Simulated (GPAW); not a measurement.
## How BN absorbs and reflects light

Aim: the dielectric function of BN, and the optical constants that follow from it. The cell comes from an older database entry, whose edges can differ from later determinations, mostly by under a per cent.

Calculated with GPAW 26.7.0; DFT, PBE, plane-wave PAW (GPAW data sets), scalar-relativistic, RPA, optical limit.

The database entry behind the starting cell differs from later determinations by our own check (about 0.3 % short, minor phase), so it need not match the best structure at ambient conditions.

### 1. The structure

The structure is hexagonal, space group P6_3/mmc (No. 194). Conventional cell: a = 2.498 Å, b = 2.498 Å, c = 6.636 Å, α = 90.00°, β = 90.00°, γ = 120.00°. Nearest to N lie 3 B at 1.44 Å. B has 3 N at 1.44 Å nearest. Farther neighbours and most contacts between anions are not listed.

As a file:

```cif
data_structure
_symmetry_space_group_name_H-M 'P6_3/mmc'
_symmetry_Int_Tables_number 194
_cell_length_a 2.4982
_cell_length_b 2.4982
_cell_length_c 6.6357
_cell_angle_alpha 90.000
_cell_angle_beta 90.000
_cell_angle_gamma 120.000
_cell_volume 35.87
loop_
_atom_site_label
_atom_site_type_symbol
_atom_site_symmetry_multiplicity
_atom_site_Wyckoff_symbol
_atom_site_fract_x
_atom_site_fract_y
_atom_site_fract_z
_atom_site_occupancy
N1 N 2 d 0.66667 0.33333 0.25000 1
B1 B 2 c 0.66667 0.33333 0.75000 1
```

### 2. Dielectric function, RPA

Local fields let the induced charge screen the field inside the cell, which as a rule lowers ε, most along directions where the density is uneven.

Input file df.py:

```python
from gpaw.response.df import DielectricFunction

df = DielectricFunction('full.gpw', frequencies={'type': 'nonlinear', 'domega0': 0.03, 'omega2': 8},
                        ecut=50,
                        eta=0.15,
                        nbands=27,
                        txt='df.txt')
for direction in ['x', 'z']:
    df.get_dielectric_function(xc='RPA', direction=direction, filename=f'df_{direction}.csv')
```

Launch:

```
OMP_NUM_THREADS=1 python df.py
```

Numbers of over 12 decimals in the logs are rounded to 6 here.

Log:

```text
Using integrator: PointIntegrator
NonLinearFrequencyDescriptor(from 0.000 to 51.823 eV, 470 points)
Nonperiodic BCs:  [False False False]
Using integrator: PointIntegrator
NonLinearFrequencyDescriptor(from 0.000 to 51.823 eV, 470 points)
Nonperiodic BCs:  [False False False]

Calculating chi0 body with:
    Ground state adapter containing:
    Number of spins: 1
    Number of kpoints: 1125
    Number of irreducible kpoints: 119
    Number of completely occupied states: 8
    Number of partially occupied states: 8

    Linear response parametrization:
    q_c: [0.0, 0.0, 0.0]
    Number of frequency points: 470
    Planewave cutoff: 50.0
    Number of bands: 27
    Number of planewaves: 37
    Broadening (eta): 0.15

Integrating chi0 body.

Symmetries of q_c:
    Direct symmetries (Uq -> q): 12
    Indirect symmetries (TUq -> q): 0
In total 12 allowed symmetries.

119 groups of equivalent kpoints. 89.422222% reduction.

Integral kind: spectral function

Calculating chi0 optical extensions with:
    Ground state adapter containing:
    Number of spins: 1
    Number of kpoints: 1125
    Number of irreducible kpoints: 119
    Number of completely occupied states: 8
    Number of partially occupied states: 8

    Linear response parametrization:
    Number of frequency points: 470
    Planewave cutoff: 50.0
    Number of bands: 27
    Number of planewaves: 37
    Broadening (eta): 0.15
Integrating chi0 head and wings.

Symmetries of q_c:
    Direct symmetries (Uq -> q): 12
    Indirect symmetries (TUq -> q): 0
In total 12 allowed symmetries.

119 groups of equivalent kpoints. 89.422222% reduction.

Integral kind: spectral function wings
```

The job ended after 5.7 s (1 thread of AMD EPYC 9R14 (Zen 4), shared host; peak memory 0.24 GiB).

This step gave:

```
electronic dielectric constant ε∞, mean over x, y and z (by symmetry where fewer were run) : 3.927
main peak of Im epsilon, first axis                                                        : 5.878 eV
centre of weight of the strongest loss peak in the window                                  : 8.030 eV
```

Some rows of df_x.csv (energy; Re and Im without local fields; Re and Im with them):

```text
0.000000, 4.845605, -0.000000, 4.619448, -0.000000
0.429336, 4.859980, 0.010128, 4.632452, 0.009160
0.878195, 4.906830, 0.021474, 4.674810, 0.019405
1.347938, 4.994652, 0.035217, 4.754112, 0.031772
1.840057, 5.138129, 0.053417, 4.883390, 0.048061
2.356191, 5.363947, 0.080203, 5.086162, 0.071853
2.898142, 5.725552, 0.125394, 5.409093, 0.111574
3.467895, 6.349266, 0.219086, 5.961066, 0.192649
4.067647, 7.643713, 0.513745, 7.087211, 0.440798
4.699832, 10.415697, 4.093167, 9.530352, 3.326595
5.367152, 6.721650, 8.295489, 6.859581, 7.215359
6.072622, -1.897806, 8.009023, -1.196599, 8.130953
6.819608, -0.978092, 3.598308, -0.759528, 3.673314
7.611886, -0.275627, 2.215745, -0.214736, 2.259324
8.453705, 1.140282, 1.349951, 1.144789, 1.329902
9.349861, 1.705781, 0.724650, 1.659279, 0.707993
10.305790, 2.479713, 0.848584, 2.384736, 0.826683
11.327680, 3.391959, 0.874968, 3.206771, 0.816135
12.422601, 5.068511, 1.165705, 4.670852, 0.987888
13.598673, 4.668392, 6.994922, 5.100073, 6.168715
```

The Im ε has structure finer than the step of the table below, so its rows give means over 0.5 eV, whole bins alone (the curve runs from 0 to 14.0 eV). Peaks (eV: height): E ∥ x 5.87: 10.9; E ∥ z 4.89: 1.11, 10.31: 5.90.

Values under the direct gap are tails of Lorentzian lines. Im ε against photon energy; means over each step:

```
photon energy (eV)   E ∥ x    E ∥ z
               0.5  0.0107  0.00250
               1.0  0.0225  0.00517
               1.5  0.0365  0.00825
               2.0  0.0548   0.0121
               2.5  0.0811   0.0174
               3.0   0.123   0.0256
               3.5   0.204   0.0412
               4.0   0.413   0.0847
               4.5    1.76    0.423
               5.0    5.37     1.03
               5.5    8.22     1.01
               6.0    9.01    0.750
               6.5    4.96    0.549
               7.0    3.09    0.506
               7.5    2.39    0.407
               8.0    1.33    0.361
               8.5    1.28    0.430
               9.0    1.02    0.683
               9.5   0.688     2.08
              10.0   0.740     4.22
              10.5   0.707     4.12
              11.0   0.741     2.64
              11.5   0.840     2.12
              12.0   0.884     1.87
              12.5    1.13     1.17
              13.0    3.25     1.10
              13.5    6.05     1.13
```

The Re ε by photon energy:

```
photon energy (eV)    E ∥ x  E ∥ z
               0.0     4.62   2.54
               0.5     4.64   2.55
               1.0     4.69   2.56
               1.5     4.79   2.58
               2.0     4.94   2.61
               2.5     5.16   2.66
               3.0     5.49   2.73
               3.5     6.00   2.84
               4.0     6.91   3.02
               4.5     8.96   3.44
               5.0     8.89   2.89
               5.5     7.03   2.56
               6.0   -0.415   2.52
               6.5  0.00851   2.42
               7.0   -0.312   2.49
               7.5    0.102   2.73
               8.0    0.689   3.04
               8.5     1.16   3.37
               9.0     1.23   3.96
               9.5     1.83   5.06
              10.0     2.28   4.34
              10.5     2.46  0.384
              11.0     3.03  0.955
              11.5     3.35  0.798
              12.0     3.93  0.274
              12.5     4.96   1.09
              13.0     6.74   1.18
              13.5     5.20   1.40
```

The reflectivity at normal incidence has structure finer than the step of the table below, so its rows give means over 0.5 eV, whole bins alone (the curve runs from 0 to 14.0 eV). Peaks (eV: height): E ∥ x 6.02: 42.8; E ∥ z 4.70: 9.92, 10.38: 29.1, 12.02: 17.4.

Reflectivity at normal incidence against photon energy; means over each step:

```
photon energy (eV)  E ∥ x (%)  E ∥ z (%)
               0.5       13.4       5.26
               1.0       13.6       5.32
               1.5       13.9       5.41
               2.0       14.4       5.56
               2.5       15.1       5.76
               3.0       16.2       6.06
               3.5       17.7       6.51
               4.0       20.3       7.30
               4.5       25.3       9.06
               5.0       29.4       8.56
               5.5       32.8       7.02
               6.0       40.3       5.92
               6.5       33.1       5.44
               7.0       27.0       5.76
               7.5       21.2       6.28
               8.0       9.89       7.43
               8.5       6.30       9.03
               9.0       4.47       11.7
               9.5       3.59       16.8
              10.0       5.21       21.6
              10.5       5.97       24.4
              11.0       7.90       16.7
              11.5       9.39       13.7
              12.0       11.6       14.7
              12.5       15.4       6.46
              13.0       22.6       5.20
              13.5       27.5       5.06
```

Values under the direct gap are tails of Lorentzian lines. Table of Im ε, E ∥ x by photon energy; read off at these points:

```
photon energy (eV)  without local fields  with local fields
              0.00                     0                  0
              0.50                0.0118             0.0107
              1.00                0.0248             0.0224
              1.50                0.0403             0.0363
              2.00                0.0606             0.0545
              2.50                0.0899             0.0805
              3.00                 0.137              0.122
              3.50                 0.227              0.200
              4.00                 0.455              0.392
              4.50                  1.77               1.46
              5.00                  6.30               5.22
              5.50                  8.66               7.53
              5.82                  11.5               10.7
              5.87                  11.4               10.9
              6.00                  9.66               9.67
              6.50                  5.02               5.01
              7.00                  2.84               2.91
              7.50                  2.66               2.68
              8.00                  1.28               1.27
              8.50                  1.33               1.30
              9.00                  1.07               1.07
              9.50                 0.691              0.667
             10.00                 0.750              0.743
             10.50                 0.725              0.700
             11.00                 0.812              0.770
             11.50                 0.910              0.842
             12.00                 0.969              0.841
             12.50                  1.21              0.999
             13.00                  4.15               3.23
             13.50                  6.93               6.01
```

The loss function −Im 1/ε at q → 0 has structure finer than the step of the table below, so its rows give means over 0.5 eV, whole bins alone (the curve runs from 0 to 14.0 eV). Peaks (eV: height): E ∥ x 7.85: 0.693; E ∥ z 5.61: 0.141, 12.26: 0.735.

Values under the direct gap are tails of Lorentzian lines. Table of loss function −Im 1/ε at q → 0 by energy loss; means over each step:

```
energy loss (eV)    E ∥ x    E ∥ z
             0.5   5.0e-4   3.8e-4
             1.0  0.00102   7.9e-4
             1.5  0.00159  0.00124
             2.0  0.00224  0.00177
             2.5  0.00303  0.00245
             3.0  0.00407  0.00342
             3.5  0.00558  0.00509
             4.0  0.00836  0.00913
             4.5   0.0200   0.0344
             5.0   0.0499    0.102
             5.5   0.0719    0.133
             6.0    0.112    0.113
             6.5    0.200   0.0877
             7.0    0.325   0.0746
             7.5    0.425   0.0539
             8.0    0.590   0.0390
             8.5    0.422   0.0364
             9.0    0.359   0.0402
             9.5    0.184   0.0699
            10.0    0.130    0.116
            10.5    0.106    0.249
            11.0   0.0775    0.343
            11.5   0.0706    0.410
            12.0   0.0543    0.523
            12.5   0.0423    0.530
            13.0   0.0576    0.438
            13.5   0.0909    0.344
```

From ε follow the optical constants at some laser and lamp lines:

```
wavelength (nm)   n x    k x  R (%) x   1/α x   n z    k z  R (%) z   1/α z
           1550  2.16  0.004     13.5   30 µm  1.60  0.001      5.3   97 µm
            800  2.19  0.009     13.9  7.4 µm  1.61  0.003      5.4   24 µm
            633  2.22  0.012     14.3  4.2 µm  1.62  0.004      5.5   14 µm
            532  2.25  0.016     14.8  2.7 µm  1.63  0.005      5.7  9.0 µm
            450  2.30  0.021     15.6  1.7 µm  1.64  0.006      5.9  5.6 µm
            365  2.42  0.037     17.3  788 nm  1.68  0.011      6.4  2.7 µm
            193  1.54  1.586     31.3  9.7 nm  1.55  0.180      5.1   85 nm
```

Below the direct gap, k and the depth come from the tails of the Lorentzian lines, not from transitions.

Rows near the edge hang on the gap, which this functional as a rule makes too small, and phonon-assisted absorption is left out.

At 1064 nm the birefringence n(z) − n(x) is -0.571: the crystal is uniaxial negative at this level.

### 3. Outcome

```yaml
electronic_dielectric_constant_eps_infinity_mean_over_x_y_and_z_by_symmetry_where_fewer_were_run_rpa: 3.93
main_peak_of_im_epsilon_first_axis: 5.88 eV
centre_of_weight_of_the_strongest_loss_peak_in_the_window_first_axis: 8.03 eV
```

What this shows: At this level (PBE, RPA) BN has a mean ε∞ = 3.93 and n = 2.16 at 1550 nm (E ∥ x), and Im ε peaks at 5.9 eV (E ∥ x). Local fields change the static value along x from 4.85 to 4.62 (-5 %). The static values by axis are 4.62 (x), 2.54 (z). At 1064 nm the birefringence n(z) − n(x) is -0.571: the crystal is uniaxial negative at this level. Excitons and phonon-assisted transitions are missing; PBE gaps are as a rule too small, which pulls the onset down and ε∞ up. The sum runs over mesh points, so small or evenly spaced maxima can still be ripples of the mesh.

[Machine, clock and banner lines and Python warnings are left out of the logs.]

[Logs are printed without paths, hosts, clocks, repeated set-up lines and the standing remarks that a program may print on its own settings, such as how far it seeks lower states.]

[Hosts, paths, dates, database ids (printed as entryN), source tags and the programs' standing remarks are cut or masked in the printed files.]
